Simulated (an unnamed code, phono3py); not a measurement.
```cif
data_sic
_symmetry_space_group_name_H-M 'F-43m'
_symmetry_Int_Tables_number 216
_cell_length_a 4.3290
_cell_length_b 4.3290
_cell_length_c 4.3290
_cell_angle_alpha 90.000
_cell_angle_beta 90.000
_cell_angle_gamma 90.000
_cell_volume 81.12
loop_
_atom_site_label
_atom_site_type_symbol
_atom_site_symmetry_multiplicity
_atom_site_Wyckoff_symbol
_atom_site_fract_x
_atom_site_fract_y
_atom_site_fract_z
_atom_site_occupancy
Si1 Si 4 a 0.00000 0.00000 0.00000 1
C1 C 4 d 0.25000 0.25000 0.75000 1
_calc_subject 'SiC (Moissanite 3C, F-43m): thermal conductivity with phono3py'
_calc_method 'DFT LDA, scalar-relativistic, plane waves, PAW; phono3py on the unnamed code's force constants (and 1 further level or step)'
_calc_program 'phono3py 4.10.0 and the unnamed code'
_calc_settings_of_one_run 'third order supercell 3×3×3, 6×6×6 supercell, pair cutoff 3.211 Å, dipole term on, q-mesh of the transport sums 25×25×25, isotopes natural, solver RTA, delta function tetrahedron'
_calc_cost '20 runs, 30 min in all on 16 threads of Arm Neoverse V2, shared host (the runs of this entry)'
_calc_notes 'The last step of the mesh series (29 to 37) moves κ at 300 K by +2.4 %, while the coarsest mesh gives 54 % of the densest value. A measured thermal conductivity near room temperature is 360 W/m/K (arXiv:1611.05714); the calculated 490 W/m/K differs by +36 %. Four-phonon, defect and boundary scattering, which are left out, would lower the calculated value; thermal expansion is left out too.'
_calc_kappa_at_300_k_rta_natural_isotopes_mesh_25x25x25 '511 W/m/K'
_calc_kappa_at_300_k_rta_pure_mesh_25x25x25 '586 W/m/K'
_calc_kappa_at_300_k_lbte_mesh_19x19x19 '490 W/m/K'
_calc_kappa_at_300_k_with_coherences_mesh_25x25x25 '515 W/m/K'
_calc_kappa_at_300_k_no_dipole_term_mesh_25x25x25 '530 W/m/K'
```

[Logs are printed without paths, hosts, clocks, repeated set-up lines and the standing remarks that a program may print on its own settings, such as how far it seeks lower states.]

[Hosts, paths, dates, database ids (printed as entryN), source tags and the programs' standing remarks are cut or masked in the printed files.]

[A step with changed settings may run another functional than the one named; its input shows which.]
